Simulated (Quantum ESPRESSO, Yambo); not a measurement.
An input for Yambo 5.3.0 (CaF2 (Fluorite)):

```
HF_and_locXC
gw0
dyson
ppa
em1d
rim_cut
RandQpts= 1000000
RandGvec= 1 RL
EXXRLvcs= 72 Ry
VXCRLvcs= 288 Ry
Chimod= "HARTREE"
% BndsRnXp
 1 | 133 |
%
NGsBlkXp= 21 Ry
% LongDrXp
 1 | 1 | 1 |
%
% GbndRnge
 1 | 133 |
%
DysSolver= "n"
ExtendOut
PPAPntXp= 27.21138 eV
% QPkrange
 7 | 7 | 11 | 14 |
 1 | 1 | 11 | 14 |
%
```

```sh
OMP_NUM_THREADS=1 mpirun -n 4 yambo -F gw9.in -J gw9 -C gw9 > gw9.log
```

The stored states that it reads are on a 4×4×4 mesh. The structure is cubic, space group Fm-3m (No. 225). The conventional cell has a = 5.462 Å, b = 5.462 Å, c = 5.462 Å, α = 90.00°, β = 90.00°, γ = 90.00°. Ca has 8 F at 2.37 Å nearest. F has 4 Ca at 2.37 Å nearest. Farther neighbours and most contacts between anions are not listed.

**Question.** Estimate wall time and host memory on 4 MPI ranks of Arm Neoverse V1, shared host.

It took 4.9 min; on shared hardware allow 2.5 min to 9.8 min. Peak host memory was 1.4 GiB.

The screening grows as filled bands × empty bands × pairs of k points, times the square of the screening basis for the matrix.

[Paths, hosts, dates, memory and timing lines, banners, echoed tables and standing remarks are left out of the program output.]

[Logs are printed without paths, hosts, clocks, repeated set-up lines and the standing remarks that a program may print on its own settings, such as how far it seeks lower states.]

[Runs of the session that timed out or met a known fault of the program may be left out.]

[Hosts, paths, dates, database ids (printed as entryN), source tags and the programs' standing remarks are cut or masked in the printed files.]

[This study's Quantum ESPRESSO runs used version 7.5.]
